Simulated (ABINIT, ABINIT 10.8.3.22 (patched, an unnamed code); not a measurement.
**Quasiparticle gap of LiBH4 (F-43m) in ABINIT**

How does a plane-wave GW calculation on LiBH4 (F-43m) run from the first input to the gap?

Calculated with ABINIT 10.8.3.22 (patched build); PBEsol and many-body steps on it, plane waves.

This is a report of a sequence of runs, with most program output left out.

## 1. The starting structure

Symmetry: F-43m, No. 216, cubic system. Conventional cell: a = 5.711 Å, b = 5.711 Å, c = 5.711 Å, α = 90.00°, β = 90.00°, γ = 90.00°. Nearest to Li lie 12 H at 2.37 Å. B has 4 H at 1.22 Å nearest. Nearest to H lie 1 B at 1.22 Å. Farther neighbours are not listed.

As a file:

```cif
data_structure
_symmetry_space_group_name_H-M 'F-43m'
_symmetry_Int_Tables_number 216
_cell_length_a 5.7106
_cell_length_b 5.7106
_cell_length_c 5.7106
_cell_angle_alpha 90.000
_cell_angle_beta 90.000
_cell_angle_gamma 90.000
_cell_volume 186.23
loop_
_atom_site_label
_atom_site_type_symbol
_atom_site_symmetry_multiplicity
_atom_site_Wyckoff_symbol
_atom_site_fract_x
_atom_site_fract_y
_atom_site_fract_z
_atom_site_occupancy
Li1 Li 4 a 0.00000 0.00000 0.00000 1
B1 B 4 b 0.50000 0.00000 0.00000 1
H1 H 16 e 0.37679 0.12321 0.87679 1
```

The cell and positions are those that the Materials Project relaxed with its own functionals (PBE, PBE+U or r2SCAN), kept fixed.

## 2. Ground state

This step: ABINIT 10.8.3.22 (patched build); DFT, PBEsol, plane waves, norm-conserving pseudopotentials.

The ground-state density comes first.

Input file run.abi:

```
acell 3*1.0 Angstrom
rprim 
  0.000000000000 2.855319000000 2.855319000000
  2.855319000000 0.000000000000 2.855319000000
  2.855319000000 2.855319000000 -0.000000000000
ntypat 3
znucl 3 5 1
natom 6
typat 1 2 3 3 3 3
xred 
  0.000000000000 0.000000000000 0.000000000000
  0.500000000000 0.500000000000 0.500000000000
  0.376786667500 0.376786667500 0.376786667500
  0.869639997500 0.376786667500 0.376786667500
  0.376786667500 0.376786667500 0.869639997500
  0.376786667500 0.869639997500 0.376786667500
pp_dirpath "pseudos"
pseudos "Li.upf, B.upf, H.upf"
ecut 34
ngkpt 6 6 6
nshiftk 1
shiftk 0 0 0
kptopt 1
chksymbreak 0
nband 12
occopt 1
tolvrs 1e-10
nstep 60
prtwf 0
optforces 0
optstress 0
indata_prefix "in"
outdata_prefix "out"
tmpdata_prefix "tmp"
```

On the command line:

```
> abinit run.abi > log
```

Elapsed: 17 s, on 1 MPI rank of Arm Neoverse V2, shared host; peak memory 0.09 GiB.

This step gave:

```yaml
total_energy: -338.7438 eV
gap: 5.992 eV
k_of_the_valence_top: 0, 0, 0
k_of_the_conduction_bottom: 0.5, 0, 0
least_direct_gap: 6.297 eV
```

The gap is indirect, with the least direct gap 0.31 eV higher.

## 3. Bands along the symmetry lines

The cheap functional maps the bands first; the places of the edges decide which points the dearer methods must see.

Input file run.abi:

```
acell 3*1.0 Angstrom
rprim 
  0.000000000000 2.855319000000 2.855319000000
  2.855319000000 0.000000000000 2.855319000000
  2.855319000000 2.855319000000 -0.000000000000
ntypat 3
znucl 3 5 1
natom 6
typat 1 2 3 3 3 3
xred 
  0.000000000000 0.000000000000 0.000000000000
  0.500000000000 0.500000000000 0.500000000000
  0.376786667500 0.376786667500 0.376786667500
  0.869639997500 0.376786667500 0.376786667500
  0.376786667500 0.376786667500 0.869639997500
  0.376786667500 0.869639997500 0.376786667500
pp_dirpath "pseudos"
pseudos "Li.upf, B.upf, H.upf"
ecut 34
iscf -2
irdden 1
kptopt 0
nkpt 50
kpt 
  0.00000000 0.00000000 0.00000000
  -0.06250000 -0.06250000 0.00000000
  -0.12500000 -0.12500000 0.00000000
  -0.18750000 -0.18750000 0.00000000
  -0.25000000 -0.25000000 0.00000000
  -0.31250000 -0.31250000 0.00000000
  -0.37500000 -0.37500000 0.00000000
  -0.43750000 -0.43750000 0.00000000
  -0.50000000 -0.50000000 0.00000000
  -0.48437500 -0.48437500 0.03125000
  -0.46875000 -0.46875000 0.06250000
  -0.45312500 -0.45312500 0.09375000
  -0.43750000 -0.43750000 0.12500000
  -0.42187500 -0.42187500 0.15625000
  -0.40625000 -0.40625000 0.18750000
  -0.39062500 -0.39062500 0.21875000
  -0.37500000 -0.37500000 0.25000000
  -0.37500000 0.00000000 0.37500000
  -0.32812500 0.00000000 0.32812500
  -0.28125000 0.00000000 0.28125000
  -0.23437500 0.00000000 0.23437500
  -0.18750000 0.00000000 0.18750000
  -0.14062500 0.00000000 0.14062500
  -0.09375000 0.00000000 0.09375000
  -0.04687500 0.00000000 0.04687500
  0.00000000 0.00000000 0.00000000
  0.00000000 0.00000000 0.06250000
  0.00000000 0.00000000 0.12500000
  0.00000000 0.00000000 0.18750000
  0.00000000 0.00000000 0.25000000
  0.00000000 0.00000000 0.31250000
  0.00000000 0.00000000 0.37500000
  0.00000000 0.00000000 0.43750000
  -0.00000000 0.00000000 0.50000000
  -0.06250000 -0.03125000 0.46875000
  -0.12500000 -0.06250000 0.43750000
  -0.18750000 -0.09375000 0.40625000
  -0.25000000 -0.12500000 0.37500000
  -0.31250000 -0.15625000 0.34375000
  -0.37500000 -0.18750000 0.31250000
  -0.43750000 -0.21875000 0.28125000
  -0.50000000 -0.25000000 0.25000000
  -0.50000000 -0.28125000 0.21875000
  -0.50000000 -0.31250000 0.18750000
  -0.50000000 -0.34375000 0.15625000
  -0.50000000 -0.37500000 0.12500000
  -0.50000000 -0.40625000 0.09375000
  -0.50000000 -0.43750000 0.06250000
  -0.50000000 -0.46875000 0.03125000
  -0.50000000 -0.50000000 0.00000000
istwfk *1
nband 12
nbdbuf 2
tolwfr 1e-08
nstep 40
prtwf 0
prtvol 0
indata_prefix "in"
outdata_prefix "out"
tmpdata_prefix "tmp"
```

On the command line:

```
> abinit run.abi > log
```

Elapsed: 20 s, on 1 MPI rank; peak memory 0.09 GiB.

This step gave:

| Quantity | Value |
| --- | --- |
| gap | 5.992 eV |
| k of the valence top | 0, 0, 0 |
| k of the conduction bottom | 0, 0, 0.5 |
| least direct gap | 6.297 eV |

The gap is 5.992 eV, as in the run before at this level.

Electronic bands along the path, in eV, zero at the top of the highest filled band; v1 is the highest filled band, c1 the lowest empty one:

| point | v4 | v3 | v2 | v1 | c1 | c2 | c3 | c4 |
| --- | --- | --- | --- | --- | --- | --- | --- | --- |
| Γ | -7.80 | 0.00 | 0.00 | 0.00 | 7.22 | 8.80 | 8.80 | 8.80 |
| halfway | -7.11 | -1.56 | -0.52 | -0.52 | 6.85 | 8.25 | 9.19 | 9.72 |
| X | -5.84 | -3.55 | -0.97 | -0.97 | 6.06 | 6.95 | 11.12 | 11.37 |
| halfway | -5.85 | -3.50 | -1.13 | -0.91 | 6.33 | 7.20 | 10.54 | 11.04 |
| U | -5.92 | -3.36 | -1.37 | -0.76 | 6.68 | 7.99 | 9.85 | 10.32 |
| jump to K | -5.92 | -3.36 | -1.37 | -0.76 | 6.68 | 7.99 | 9.85 | 10.32 |
| halfway | -7.06 | -1.83 | -0.73 | -0.15 | 7.44 | 7.68 | 9.19 | 9.46 |
| Γ | -7.80 | 0.00 | 0.00 | 0.00 | 7.22 | 8.80 | 8.80 | 8.80 |
| halfway | -7.30 | -1.55 | -0.16 | -0.16 | 6.77 | 8.86 | 8.86 | 9.04 |
| L | -6.53 | -3.12 | -0.30 | -0.30 | 5.99 | 8.35 | 8.35 | 10.87 |
| halfway | -6.24 | -3.12 | -1.07 | -0.57 | 6.97 | 7.90 | 9.16 | 10.08 |
| W | -5.85 | -3.38 | -1.37 | -0.99 | 7.74 | 8.11 | 8.97 | 9.32 |
| halfway | -5.84 | -3.47 | -1.17 | -0.98 | 6.68 | 7.36 | 10.15 | 10.47 |
| X | -5.84 | -3.55 | -0.97 | -0.97 | 6.06 | 6.95 | 11.12 | 11.37 |

## 4. Empty states on the mesh, 4×4×4 mesh, 157 bands

The sums over transitions need many empty states on a uniform mesh; this step solves for them.

Input file run.abi:

```
acell 3*1.0 Angstrom
rprim 
  0.000000000000 2.855319000000 2.855319000000
  2.855319000000 0.000000000000 2.855319000000
  2.855319000000 2.855319000000 -0.000000000000
ntypat 3
znucl 3 5 1
natom 6
typat 1 2 3 3 3 3
xred 
  0.000000000000 0.000000000000 0.000000000000
  0.500000000000 0.500000000000 0.500000000000
  0.376786667500 0.376786667500 0.376786667500
  0.869639997500 0.376786667500 0.376786667500
  0.376786667500 0.376786667500 0.869639997500
  0.376786667500 0.869639997500 0.376786667500
pp_dirpath "pseudos"
pseudos "Li.upf, B.upf, H.upf"
ecut 34
ngkpt 4 4 4
nshiftk 1
shiftk 0 0 0
kptopt 1
chksymbreak 0
iscf -2
irdden 1
istwfk *1
nband 157
nbdbuf 14
tolwfr 1e-09
nstep 60
prtvol 0
indata_prefix "in"
outdata_prefix "out"
tmpdata_prefix "tmp"
```

On the command line:

```
> abinit run.abi > log
```

The job ended after 97 s (1 MPI rank; peak memory 0.13 GiB).

Numbers from this step:

| Item | Value |
| --- | --- |
| gap | 5.992 eV |
| k of the valence top | 0, 0, 0 |
| k of the conduction bottom | 0.5, 0, 0 |
| least direct gap | 6.297 eV |
| k points computed | 8 |
| lowest point of the top converged band, above the valence top | 113.4688 eV |

On this mesh the gap is 5.992 eV.

## 5. Screening, 4×4×4 mesh, 143 bands, screening to 217.7 eV

The RPA dielectric matrix is built and inverted for each q.

This step: RPA screening on PBEsol, plane waves, norm-conserving pseudopotentials.

run.abi: that of step 4 with these lines changed.

```diff
@@ -24,10 +24,11 @@
 chksymbreak 0
-iscf -2
-irdden 1
 istwfk *1
-nband 157
-nbdbuf 14
-tolwfr 1e-09
-nstep 60
-prtvol 0
+occopt 1
+irdwfk 1
+optdriver 3
+nband 143
+ecuteps 8
+inclvkb 2
+awtr 1
+symchi 1
 indata_prefix "in"
```

On the command line:

```
> abinit run.abi > log
```

Wall time 65 s (1 MPI rank); peak memory 0.6 GiB.

Numbers from this step:

| Property | Result |
| --- | --- |
| ε∞ with local fields, on this mesh, along the program's q direction | 2.899 |
| the same without local fields | 3.270 |
| plasma frequency | 17.21 eV |
| plane waves in the screening matrix | 331 |

Local fields lower ε∞ by 11 %. On a Γ-centred mesh this coarse the value itself is usually too large, while a short band sum pulls it down.

## 6. Self-energy, 4×4×4 mesh, 143 bands, screening to 217.7 eV

The self-energy is evaluated for the states that the input lists, and the levels follow from it, in one-shot runs by the linearised quasiparticle equation.

This step: G0W0 on PBEsol, plane waves, norm-conserving pseudopotentials.

run.abi: that of step 5 with these lines changed.

```diff
@@ -27,8 +27,17 @@
 irdwfk 1
-optdriver 3
+optdriver 4
 nband 143
+gwcalctyp 0
+ecutsigx 34
+symsigma 1
+nkptgw 2
+kptgw 
+  0.0000000000 0.0000000000 0.0000000000
+  0.5000000000 0.0000000000 0.0000000000
+bdgw 
+  3 9
+  4 8
 ecuteps 8
-inclvkb 2
-awtr 1
-symchi 1
+irdscr 1
+ppmodel 1
 indata_prefix "in"
```

On the command line:

```
> abinit run.abi > log
```

Elapsed: 75 s, on 1 MPI rank; peak memory 0.64 GiB.

Numbers from this step:

```yaml
g0w0_gap_on_the_points_computed: 8.549 eV
starting_gap_on_the_mesh: 5.992 eV
k_of_the_valence_top: 0, 0, 0
k_of_the_conduction_bottom: 0.5, 0, 0
z_at_the_valence_top: 0.795
z_at_the_conduction_bottom: 0.837
least_direct_g0w0_gap_on_the_computed_points: 8.876 eV
```

The gap on the mesh goes from 5.99 eV to 8.55 eV, a correction of +2.56 eV.

Limits: finite bands, cutoff and mesh; coarse k mesh. v1 is the top filled band, c1 the lowest empty one. Levels before and after the correction, in eV, zero at the valence-band top of each column:

|  | conduction bottom | valence top |
| --- | --- | --- |
| Kohn-Sham | 5.99 | 0.00 |
| G0W0 | 8.55 | 0.00 |

|  | level | energy (eV) |
| --- | --- | --- |
| Kohn-Sham | Γ v3-v1 | 0.000 |
| Kohn-Sham | Γ c1 | 7.219 |
| Kohn-Sham | Γ c2-c4 | 8.803 |
| Kohn-Sham | (0.5 0 0) v2-v1 | -0.305 |
| Kohn-Sham | (0.5 0 0) c1 | 5.992 |
| Kohn-Sham | (0.5 0 0) c2-c3 | 8.349 |
| G0W0 | Γ v3-v1 | 0.000 |
| G0W0 | Γ c1 | 9.883 |
| G0W0 | Γ c2-c4 | 11.588 |
| G0W0 | (0.5 0 0) v2-v1 | -0.327 |
| G0W0 | (0.5 0 0) c1 | 8.549 |
| G0W0 | (0.5 0 0) c2-c3 | 11.092 |

## 7. Where the time went

Times are wall times on 1 MPI rank of Arm Neoverse V2, shared host, good to a factor of about two.

| step | time | share | memory (GiB) |
| --- | --- | --- | --- |
| ground state | 17 s | 6 % | 0.09 |
| bands along the symmetry lines | 20 s | 7 % | 0.09 |
| empty states on the mesh | 97 s | 35 % | 0.13 |
| screening | 65 s | 24 % | 0.6 |
| self-energy | 75 s | 27 % | 0.64 |

## 8. Outcome

| Item | Value |
| --- | --- |
| PBEsol gap | 5.99 eV, indirect |
| G0W0 gap on the mesh | 8.55 eV |
| GW settings | 4×4×4 mesh, 143 bands, screening to 217.7 eV, Godby-Needs plasmon pole |
| known limits | not at the basis limit; coarse k mesh |

**Reading.** G0W0 moves the gap on the mesh from 5.99 eV to 8.55 eV (+2.56 eV), with Z of 0.80 and 0.84 at the edges. Local fields lower the RPA ε∞ on this mesh from 3.27 to 2.90; a Γ-centred mesh this coarse tends to raise both, most where the direct gap is narrow, while a short band sum lowers them. Only 2 of the mesh's irreducible points were corrected, so a valley elsewhere could overtake. Bands and cutoff are finite, so the gap is not at the basis limit. The miss can reach some tenths of an eV and take either sign; the mesh is an error of its own. In the G0W0 run levels were corrected at 2 k points alone, so a gap called «on the mesh» is the least over those, and an edge elsewhere would be missed. The 4×4×4 mesh is coarse for this cell, which bears on the long-range parts of exchange and screening.

[Paths, hosts, dates, memory and timing lines, banners, echoed tables and standing remarks are left out of the program output.]

[Logs are printed without paths, hosts, clocks, repeated set-up lines and the standing remarks that a program may print on its own settings, such as how far it seeks lower states.]

[Runs of the session that timed out or met a known fault of the program may be left out.]

[Hosts, paths, dates, database ids (printed as entryN), source tags and the programs' standing remarks are cut or masked in the printed files.]

[G0W0 gaps are taken among the corrected bands and points alone; a level outside them can change the order at an edge.]

[Where the unnamed code stands beside ABINIT at settings called matched, ABINIT's density can come from a denser mesh and the files from another edition; pairs whose starting gaps differed by over 0.03 eV were left out, so agreement reads better than it is.]
